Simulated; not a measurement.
## The complex V_Ga-H in Ga2O3 (R-3c) at charge −2

Aim: the structure, spin and electronic states of V_Ga-H in Ga2O3 (R-3c) with charge −2. The model is a cell of 80 host atoms with 1 Ga taken out and 1 H put in.

Method: plane-wave PAW DFT, PBEsol; relaxation and single points of a defect supercell at fixed charge in a uniform background.

### Step 1. The structure

The cell holds 80 atoms: 31 Ga, 48 O and 1 H. Cell: a = 10.665 Å, b = 10.665 Å, c = 10.665 Å, α = 55.9°, β = 55.9°, γ = 55.9°. It derives from Ga2O3 (space group R-3c). Nearest the centre at fractional (0.572, 0.572, 0.572): H80 at 0.93 Å, O57 at 1.93 Å, O35 at 1.93 Å, O66 at 1.93 Å, O68 at 2.08 Å, O39 at 2.08 Å, O60 at 2.08 Å, Ga73 at 2.84 Å. The cell carries charge −2.

As a file:

```xyz
80
Lattice="5.0010 2.8873 8.9658 -5.0010 2.8873 8.9658 0.0000 -5.7747 8.9658" Properties=species:S:1:pos:R:3 pbc="T T T"
Ga    0.0000    0.0000   11.5084
Ga    0.0000    0.0000    8.6647
Ga    0.0000    0.0000    1.9403
Ga    0.0000    0.0000    4.7840
O     0.7571    1.5760    5.6036
O     0.9863   -1.4437    5.6036
O    -1.7434   -0.1323    5.6036
O    -0.7571   -1.5760    7.8451
O     1.7434    0.1323    7.8451
O    -0.9863    1.4437    7.8451
Ga    0.0000   -2.8873   15.9913
Ga    0.0000   -2.8873   13.1476
Ga    0.0000   -2.8873    6.4232
Ga    0.0000   -2.8873    9.2670
O     0.7571   -1.3114   10.0866
O     0.9863   -4.3310   10.0866
O    -1.7434   -3.0197   10.0866
O    -0.7571   -4.4633   12.3280
O     1.7434   -2.7550   12.3280
O    -0.9863   -1.4437   12.3280
Ga   -2.5005    1.4437   15.9913
Ga   -2.5005    1.4437   13.1476
Ga   -2.5005    1.4437    6.4232
Ga   -2.5005    1.4437    9.2670
O    -1.7434    3.0197   10.0866
O    -1.5142    0.0000   10.0866
O    -4.2439    1.3114   10.0866
O    -3.2576   -0.1323   12.3280
O    -0.7571    1.5760   12.3280
O    -3.4868    2.8873   12.3280
Ga   -2.5005   -1.4437   20.4742
Ga   -2.5005   -1.4437   17.6305
Ga   -2.5005   -1.4437   10.9061
Ga   -2.5005   -1.4437   13.7499
O    -1.7434    0.1323   14.5695
O    -1.5142   -2.8873   14.5695
O    -4.2439   -1.5760   14.5695
O    -3.2576   -3.0197   16.8109
O    -0.7571   -1.3114   16.8109
O    -3.4868    0.0000   16.8109
Ga    2.5005    1.4437   15.9913
Ga    2.5005    1.4437   13.1476
Ga    2.5005    1.4437    6.4232
Ga    2.5005    1.4437    9.2670
O     3.2576    3.0197   10.0866
O     3.4868    0.0000   10.0866
O     0.7571    1.3114   10.0866
O     1.7434   -0.1323   12.3280
O     4.2439    1.5760   12.3280
O     1.5142    2.8873   12.3280
Ga    2.5005   -1.4437   20.4742
Ga    2.5005   -1.4437   17.6305
Ga    2.5005   -1.4437   10.9061
Ga    2.5005   -1.4437   13.7499
O     3.2576    0.1323   14.5695
O     3.4868   -2.8873   14.5695
O     0.7571   -1.5760   14.5695
O     1.7434   -3.0197   16.8109
O     4.2439   -1.3114   16.8109
O     1.5142    0.0000   16.8109
Ga    0.0000    2.8873   20.4742
Ga    0.0000    2.8873   17.6305
Ga    0.0000    2.8873   10.9061
Ga    0.0000    2.8873   13.7499
O     0.7571    4.4633   14.5695
O     0.9863    1.4437   14.5695
O    -1.7434    2.7550   14.5695
O    -0.7571    1.3114   16.8109
O     1.7434    3.0197   16.8109
O    -0.9863    4.3310   16.8109
Ga    0.0000    0.0000   24.9572
Ga    0.0000    0.0000   22.1134
Ga    0.0000    0.0000   18.2328
O     0.7571    1.5760   19.0524
O     0.9863   -1.4437   19.0524
O    -1.7434   -0.1323   19.0524
O    -0.7571   -1.5760   21.2938
O     1.7434    0.1323   21.2938
O    -0.9863    1.4437   21.2938
H    -0.8395    0.0629   14.9952
```

The host's dielectric constants go in as inputs: (4.48, 4.48, 4.34) for the electrons alone, (13.08, 13.08, 18.82) with the ions, from a response run on this crystal (DFPT, PBEsol) at that run's own cell.

The cell's shortest repeat is 10.0 Å.

### Step 2. Geometry, PBEsol

Each atom starts 0.05 Å or so off its site in a random direction. Forces are taken at one point at (¼, ¼, ¼). The cell holds 2 electrons more than the neutral one, with a uniform background that keeps it neutral on the whole.

qm2.relax/input.yaml reads:

```yaml
crystal:
  lattice:
    - [2.50051634, 1.4436738, 4.48291352]
    - [-2.50051634, 1.4436738, 4.48291352]
    - [0.0, -2.88734754, 4.48291354]
  atoms:
    - { symbol: Ga, position: [0.85572467, 0.85572467, 0.85572467] }
    - { symbol: Ga, position: [0.64427533, 0.64427533, 0.64427533] }
    - { symbol: Ga, position: [0.14427533, 0.14427533, 0.14427533] }
    - { symbol: Ga, position: [0.35572467, 0.35572467, 0.35572467] }
    - { symbol: O, position: [0.75, 0.4472156, 0.0527844] }
    - { symbol: O, position: [0.4472156, 0.0527844, 0.75] }
    - { symbol: O, position: [0.0527844, 0.75, 0.4472156] }
    - { symbol: O, position: [0.25, 0.5527844, 0.9472156] }
    - { symbol: O, position: [0.9472156, 0.25, 0.5527844] }
    - { symbol: O, position: [0.5527844, 0.9472156, 0.25] }
  supercell: [2, 2, 2]
  defects:
    - { vacancy: 72 }
    - { interstitial: { symbol: H, position: [0.477196, 0.645057, 0.550226] } }
total_charge: -2
basis:
  ecutwfc: 420
  xc_grid: 2
hamiltonian:
  xc: pbesol
  pseudopotentials: { kind: paw, paw: { folder: soft_1 }, xc_functional: pbe }
kpoints:
  mp_grid: { grid: [1, 1, 1], shift: [0.25, 0.25, 0.25] }
scf:
  occupations: { method: fixed }
  max_iter: 80
output:
  forces: true
  charged_corrections:
    epsilon: [4.48, 4.48, 4.34]
    static_epsilon: [13.08, 13.08, 18.82]
    defect_position: [0.572138, 0.572138, 0.572138]
relax:
  f_tol: 0.02
  max_steps: 80
  random_displacement: { amplitude: 0.05, seed: 120 }
checkpoint:
  write: "../qm2.relax.run"
  compress: false
  write_wavefunctions: true
  write_every: 100000
```

On the command line:

```bash
> dft run input.yaml --threads 4 --pin off --max-ram 15073MiB --backend cpu --events-out ev --progress --plain --runs-dir out
```

Numbers of over 12 decimals in the logs are rounded to 6 here.

The log of the run:

```text
[... repeated set-up lines and file paths are left out, and long positions are rounded to six places ...]
Engine: dft, aarch64-unknown-linux-gnu
Pseudopotentials: kind: paw
Pseudopotential: Ga, paw, valence charge 13, recommended cutoff 420 eV (normal), soft_1/Ga.paw
Pseudopotential: O, paw, valence charge 6, recommended cutoff 420 eV (normal), soft_1/O.paw
Pseudopotential: H, paw, valence charge 1, recommended cutoff 420 eV (normal), soft_1/H.paw
Functional definition: PBEsol
  exchange = pbesol_x
  correlation = pbesol_c
Crystal: 80 atoms, lattice volume = 776.784 Å³
Basis set: ecut = 420 eV, 15215 PW (Γ), exchange–correlation on 144×144×144 points (8 copies of the dense FFT grid, shifted against one another)
Bands: 427, of which v1, the nominal top of the filled ones, is band 347 counted from 1 (346 counted from 0)
Symmetry: 1 space group operations
k-points: 1
Non-local potential: Ga, projectors of the file, l = 0: 2, l = 1: 2, l = 2: 3, l = 3: 1
Non-local potential: O, projectors of the file, l = 0: 2, l = 1: 2, l = 2: 1
Non-local potential: H, projectors of the file, l = 0: 2, l = 1: 1
PAW form: soft (Blöchl's): semilocal exchange-correlation on the pseudo side does not see the compensation charge
PAW frozen core: Ga, regenerated for the run's functional, and the local potential with it (the file was generated under x = pbe(κ = 0.804, μ = 0.219515), c = pbe(β = 0.066725))
PAW frozen core: O, regenerated for the run's functional, and the local potential with it (the file was generated under x = pbe(κ = 0.804, μ = 0.219515), c = pbe(β = 0.066725))
PAW one-centre angular grid: Ga, 590 points (default); XC on 64 Gauss nodes
PAW one-centre angular grid: O, 110 points (default); XC on 64 Gauss nodes
PAW one-centre angular grid: H, 110 points (default); XC on 64 Gauss nodes
Initial density: superposition of atomic densities (chi_scale 0.1, normalization cell, long waves kept (reshape's long-wave potential 0.40 eV rms))
Initial wavefunctions: pseudopotential atomic-orbital guess
Functional: x = pbesol(κ = 0.804, μ = 0.123457), c = pbesol(β = 0.046)
SCF iter   1: F=—  HF=-142990.706517 eV  |F-HF|=—  |Δ(HF+E_count)|=         —  Δρ=1.10e-1  dr2=3.97e1  ethr=3.10e-3  ⟨swp⟩=4.0  Hψ=1144  notcnv=0  defer=75
preconditioner: auto → Resta (q_TF=auto, 2.678 Å⁻¹)  ε∞=4.5  [insulator: Δε(μ)=2.030 eV  Ē_g=18.810 eV  n_scr=264 (ndim 8)  ℏωp=35.1 eV  f_vac=0.000  ε∞_Penn≈4.5]
SCF iter   2: F=—  HF=-142982.164082 eV  |F-HF|=—  |Δ(HF+E_count)|=    8.54e0  Δρ=5.19e-2  dr2=9.23e0  ethr=3.10e-3  ⟨swp⟩=2.0  Hψ=767  notcnv=0  defer=75
SCF iter   3: F=—  HF=-142979.075767 eV  |F-HF|=—  |Δ(HF+E_count)|=    3.09e0  Δρ=1.38e-2  dr2=1.04e0  ethr=1.33e-3  ⟨swp⟩=2.0  Hψ=576  notcnv=0  defer=78
SCF iter   4: F=—  HF=-142978.464757 eV  |F-HF|=—  |Δ(HF+E_count)|=   6.11e-1  Δρ=4.03e-3  dr2=1.13e-1  ethr=1.50e-4  ⟨swp⟩=2.0  Hψ=767  notcnv=0  defer=78
SCF iter   5: F=—  HF=-142978.532789 eV  |F-HF|=—  |Δ(HF+E_count)|=   6.80e-2  Δρ=2.49e-3  dr2=3.55e-2  ethr=1.64e-5  ⟨swp⟩=2.0  Hψ=698  notcnv=0  defer=78
SCF iter   6: F=—  HF=-142978.541102 eV  |F-HF|=—  |Δ(HF+E_count)|=   8.31e-3  Δρ=9.82e-4  dr2=6.36e-3  ethr=5.11e-6  ⟨swp⟩=2.0  Hψ=700  notcnv=0  defer=78
SCF iter   7: F=—  HF=-142978.539885 eV  |F-HF|=—  |Δ(HF+E_count)|=   1.22e-3  Δρ=3.77e-4  dr2=9.86e-4  ethr=9.16e-7  ⟨swp⟩=2.0  Hψ=733  notcnv=0  defer=78
SCF iter   8: F=—  HF=-142978.540127 eV  |F-HF|=—  |Δ(HF+E_count)|=   2.42e-4  Δρ=9.06e-5  dr2=5.97e-5  ethr=1.42e-7  ⟨swp⟩=2.0  Hψ=658  notcnv=0  defer=78
SCF iter   9: F=—  HF=-142978.540160 eV  |F-HF|=—  |Δ(HF+E_count)|=   3.34e-5  Δρ=6.36e-5  dr2=2.44e-5  ethr=1.44e-9  ⟨swp⟩=4.0  Hψ=1472  notcnv=0
SCF iter  10: F=-142978.540158 eV  HF=-142978.540157 eV  |F-HF|=8.46e-7  |Δ(HF+E_count)|=   2.99e-6  Δρ=1.35e-5  dr2=1.34e-6  ethr=1.44e-9  ⟨swp⟩=2.0  Hψ=1474  notcnv=0
SCF 1 converged in 10 iterations: F = -142978.540158 eV  dr2 = 1.34e-6
  greatest PAW one-centre occupation: 0.998 electrons in one spin orbital (limit 2), on the Ga atom at site 32 (counted from 0), in its partial waves of l = 2
relax step   1: F+E_penalty+E_count = -142978.54015810 eV  Δ(F+E_penalty+E_count) = +0.000e0 eV  max|allowed force component| = 3.411e0 eV/Å  Δτ_max = 0.0000 Å  (10 SCF iters, dr2 threshold 1.00e-5 eV, accepted)
[... the SCF cycles and remarks between the steps are left out from here to the last step ...]
relax step   2: F+E_penalty+E_count = -142981.03688575 eV  Δ(F+E_penalty+E_count) = -2.497e0 eV  max|allowed force component| = 2.058e0 eV/Å  Δτ_max = 0.1467 Å  (7 SCF iters, dr2 threshold 1.00e-4 eV, accepted)
relax step   3: F+E_penalty+E_count = -142981.93291333 eV  Δ(F+E_penalty+E_count) = -8.960e-1 eV  max|allowed force component| = 4.602e-1 eV/Å  Δτ_max = 0.2000 Å  (7 SCF iters, dr2 threshold 1.00e-4 eV, accepted)
relax step   4: F+E_penalty+E_count = -142981.97512533 eV  Δ(F+E_penalty+E_count) = -4.221e-2 eV  max|allowed force component| = 1.500e-1 eV/Å  Δτ_max = 0.0324 Å  (6 SCF iters, dr2 threshold 1.32e-5 eV, accepted)
relax step   5: F+E_penalty+E_count = -142981.98617377 eV  Δ(F+E_penalty+E_count) = -1.105e-2 eV  max|allowed force component| = 2.959e-2 eV/Å  Δτ_max = 0.0178 Å  (6 SCF iters, dr2 threshold 1.41e-6 eV, accepted)
SCF iter   1: F=—  HF=-142981.987699 eV  |F-HF|=—  |Δ(HF+E_count)|=         —  Δρ=5.78e-4  dr2=8.69e-4  ethr=1.41e-6  ⟨swp⟩=4.0  Hψ=954  notcnv=0  defer=78
SCF iter   2: F=—  HF=-142981.987478 eV  |F-HF|=—  |Δ(HF+E_count)|=   2.21e-4  Δρ=2.83e-4  dr2=2.02e-4  ethr=1.25e-7  ⟨swp⟩=2.0  Hψ=620  notcnv=0  defer=75
SCF iter   3: F=—  HF=-142981.987443 eV  |F-HF|=—  |Δ(HF+E_count)|=   3.49e-5  Δρ=4.50e-5  dr2=1.22e-5  ethr=2.91e-8  ⟨swp⟩=2.0  Hψ=653  notcnv=0  defer=75
SCF iter   4: F=—  HF=-142981.986649 eV  |F-HF|=—  |Δ(HF+E_count)|=   7.94e-4  Δρ=1.73e-5  dr2=2.05e-6  ethr=1.76e-9  ⟨swp⟩=2.0  Hψ=697  notcnv=0  defer=75
SCF iter   5: F=—  HF=-142981.986650 eV  |F-HF|=—  |Δ(HF+E_count)|=   5.67e-7  Δρ=8.08e-6  dr2=4.31e-7  ethr=2.95e-10  ⟨swp⟩=2.0  Hψ=656  notcnv=0  defer=75
SCF iter   6: F=-142981.986650 eV  HF=-142981.986650 eV  |F-HF|=6.32e-9  |Δ(HF+E_count)|=   1.83e-9  Δρ=2.09e-6  dr2=3.82e-8  ethr=1.44e-11  ⟨swp⟩=4.0  Hψ=1420  notcnv=0
SCF 6 converged in 6 iterations: F = -142981.986650 eV  dr2 = 3.82e-8
relax step   6: F+E_penalty+E_count = -142981.98664952 eV  Δ(F+E_penalty+E_count) = -4.758e-4 eV  max|allowed force component| = 6.833e-3 eV/Å  Δτ_max = 0.0061 Å  (6 SCF iters, accepted)
NSCF: frozen V_eff on 1 k-points
the band table was solved once a step of the walk had ended and its energy, with any forces and stress, was formed, with the checks that follow a solve (1634 applications of the Hamiltonian). They found nothing against the state; [...]
SCF converged after 6 iterations
Free energy (F): -142981.986650 eV
Harris-Foulkes:  -142981.986650 eV  (|F-HF|=6.32e-9)
Internal energy: -142981.986650 eV  (E = F + TS)
E sigma→0 (E₀):  -142981.986650 eV
Fermi energy:    9.017240 eV
--- Per-component energies (eV) ---
  E_band       = -243.950039
  E_kinetic    = 11634.339312
  E_local      = -51683.550386  (includes V_loc(G=0)·N_el)
  E_nonlocal   = -119.143025
  E_hartree    = 30638.112486
  E_xc         = -5333.665541
  E_vxc        = -6095.558810  (∫ρ·V_xc dr)
  E_paw        = -68374.085312  (= ΣΔE_a)
  E_vpaw       = -15256.291913  (= ΣTr[D̂ρ^β])
  E_aug_tail   = 0.030745  (compensation charges beyond the density's cutoff)
  E_ewald      = -59772.471101
  E_core_change = 28.446172  (= ΣΔE_core)
  E_smearing   = -0.000000  (= −TS)
  E_closure    = 0.000000  (closes the sum)
  E_deformation_potential = -36.376197  (in the stress; not in F)
  Σ components = -142981.986650   (vs F -142981.986650, Δ=0.00e0)
--- Forces (eV/Å), atoms counted from 1 ---
  atom   1  Ga     0.00170067    -0.00088257    -0.00154925
  atom   2  Ga    -0.00065105     0.00006090     0.00125170
  [... 8 atoms left out ...]
  atom  11  Ga    -0.00295735    -0.00122679    -0.00167695
  [... 23 atoms left out ...]
  atom  35  O     -0.00603159     0.00146521    -0.00409177
  [... 3 atoms left out ...]
  atom  39  O      0.00202374    -0.00500750    -0.00683178
  [... 1 atom left out ...]
  atom  41  Ga    -0.00019264     0.00209859    -0.00084883
  [... 15 atoms left out ...]
  atom  57  O      0.00209590     0.00526340     0.00457736
  [... 2 atoms left out ...]
  atom  60  O      0.00003435    -0.00113081    -0.00231885
  [... 5 atoms left out ...]
  atom  66  O      0.00143900    -0.00152509     0.00116707
  [... 1 atom left out ...]
  atom  68  O      0.00043966    -0.00095196    -0.00033307
  [... 4 atoms left out ...]
  atom  73  Ga    -0.00089139     0.00301522    -0.00009198
  [... 6 atoms left out ...]
  atom  80  H      0.00512472    -0.00157951    -0.00147695
  max |Σ_I F_I| component: 7.52e-5 eV/Å
--- Charged-cell corrections in eV (Makov–Payne, q = -2.000 e, ε = [13.080, 13.080, 18.820]) ---
  F (periodic)     = -142981.986650  (uncorrected; the corrections below are reported, never added to it)
  E_corr1          = +0.612198  (monopole, q²α_M/2ε̄L, of the cell on which ε is isotropic)
  F Makov-Payne    = -142981.374452  (F + E_corr1; no measured alignment; for a localised charge, not one spread in a band: unchecked)
  no potential alignment in this run, which stands beside a crystal: run the host's input off dft write-host-input, and read the two finished runs by dft place-levels (neither reads a slab, a wire or a sheet, whose cell leaves a vacuum)
--- Band table (eV) ---
  k-point 0: bands = ["-10.3094", "-9.9957", "-9.6628", "-9.4351", [... 419 left out ...] "20.4219", "20.4929", "20.5566", "20.6514"]
--- Relaxed structure (6 steps of the walk, 6 accepted, 0 SCFs on fresh bases) ---
  F+E_penalty+E_count = -142981.98664952 eV   max|allowed force component| = 6.833e-3 eV/Å
  atoms:
    - { symbol: Ga, position: [0.428742, 0.426324, 0.428055] }
    - { symbol: Ga, position: [0.319785, 0.322307, 0.319303] }
    [... 8 atoms left out ...]
    - { symbol: Ga, position: [0.437168, 0.435335, 0.907532] }
    [... 23 atoms left out ...]
    - { symbol: O, position: [0.374029, 0.719803, 0.529930] }
    [... 3 atoms left out ...]
    - { symbol: O, position: [0.468267, 0.631957, 0.785957] }
    [... 1 atom left out ...]
    - { symbol: Ga, position: [0.906911, 0.436503, 0.435763] }
    [... 15 atoms left out ...]
    - { symbol: O, position: [0.516911, 0.370129, 0.730269] }
    [... 2 atoms left out ...]
    - { symbol: O, position: [0.788733, 0.467798, 0.631608] }
    [... 5 atoms left out ...]
    - { symbol: O, position: [0.731066, 0.519357, 0.367475] }
    [... 1 atom left out ...]
    - { symbol: O, position: [0.632532, 0.787119, 0.466449] }
    [... 4 atoms left out ...]
    - { symbol: Ga, position: [0.670579, 0.669385, 0.669644] }
    [... 6 atoms left out ...]
    - { symbol: H, position: [0.469225, 0.618134, 0.546243] }
```

The job ended after 2 min (4 threads of Arm Neoverse V1, shared host; peak memory 2.2 GiB; 7.7 min of CPU time).

The steps of the relaxation:

```
step  energy less that of the first step (eV)  largest force component (eV/Å)
   1                                   0.0000                          3.4109
   2                                  -2.4967                          2.0576
   3                                  -3.3928                          0.4602
   4                                  -3.4350                          0.1500
   5                                  -3.4460                          0.0296
   6                                  -3.4465                          0.0068
```

The atoms that moved most (Å, from the sites as typed, ahead of the random displacement, the mean shift of all atoms taken out):

| atom | dx | dy | dz | length |
| --- | --- | --- | --- | --- |
| H80 | 0.086 | -0.080 | -0.347 | 0.366 |
| Ga73 | -0.003 | 0.000 | -0.213 | 0.213 |
| Ga41 | -0.157 | -0.083 | -0.038 | 0.181 |
| Ga11 | 0.000 | 0.164 | -0.030 | 0.167 |
| O60 | 0.082 | -0.021 | 0.119 | 0.146 |
| O68 | -0.025 | 0.092 | 0.101 | 0.139 |
| O39 | -0.070 | -0.053 | 0.102 | 0.135 |
| O57 | -0.032 | -0.082 | -0.067 | 0.111 |

The largest force component ends at 0.0068 eV/Å, within the tolerance of 0.02 eV/Å. The energy fell by 3.45 eV, counted from the randomly displaced start.

Neighbours of the ideal centre at the end:

```
atom  distance (Å)
 H80         1.052
 O35         1.921
 O57         2.018
 O66         2.029
 O39         2.200
 O68         2.211
 O60         2.224
Ga73         2.629
```

Neighbours of the added atoms: H80: O35 0.99, O57 2.21, O66 2.35 Å.

[end of part 1 of 2]

[Logs are printed without paths, hosts, clocks, repeated set-up lines and the standing remarks that a program may print on its own settings, such as how far it seeks lower states.]

[Hosts, paths, dates, database ids (printed as entryN), source tags and the programs' standing remarks are cut or masked in the printed files.]

[A defect's name tells the site on which it was built; relaxed atoms can leave that site.]

[For some hosts the program warned that the k-mesh of the response run may be too coarse for force constants and the static dielectric constant; such warnings are not shown here.]
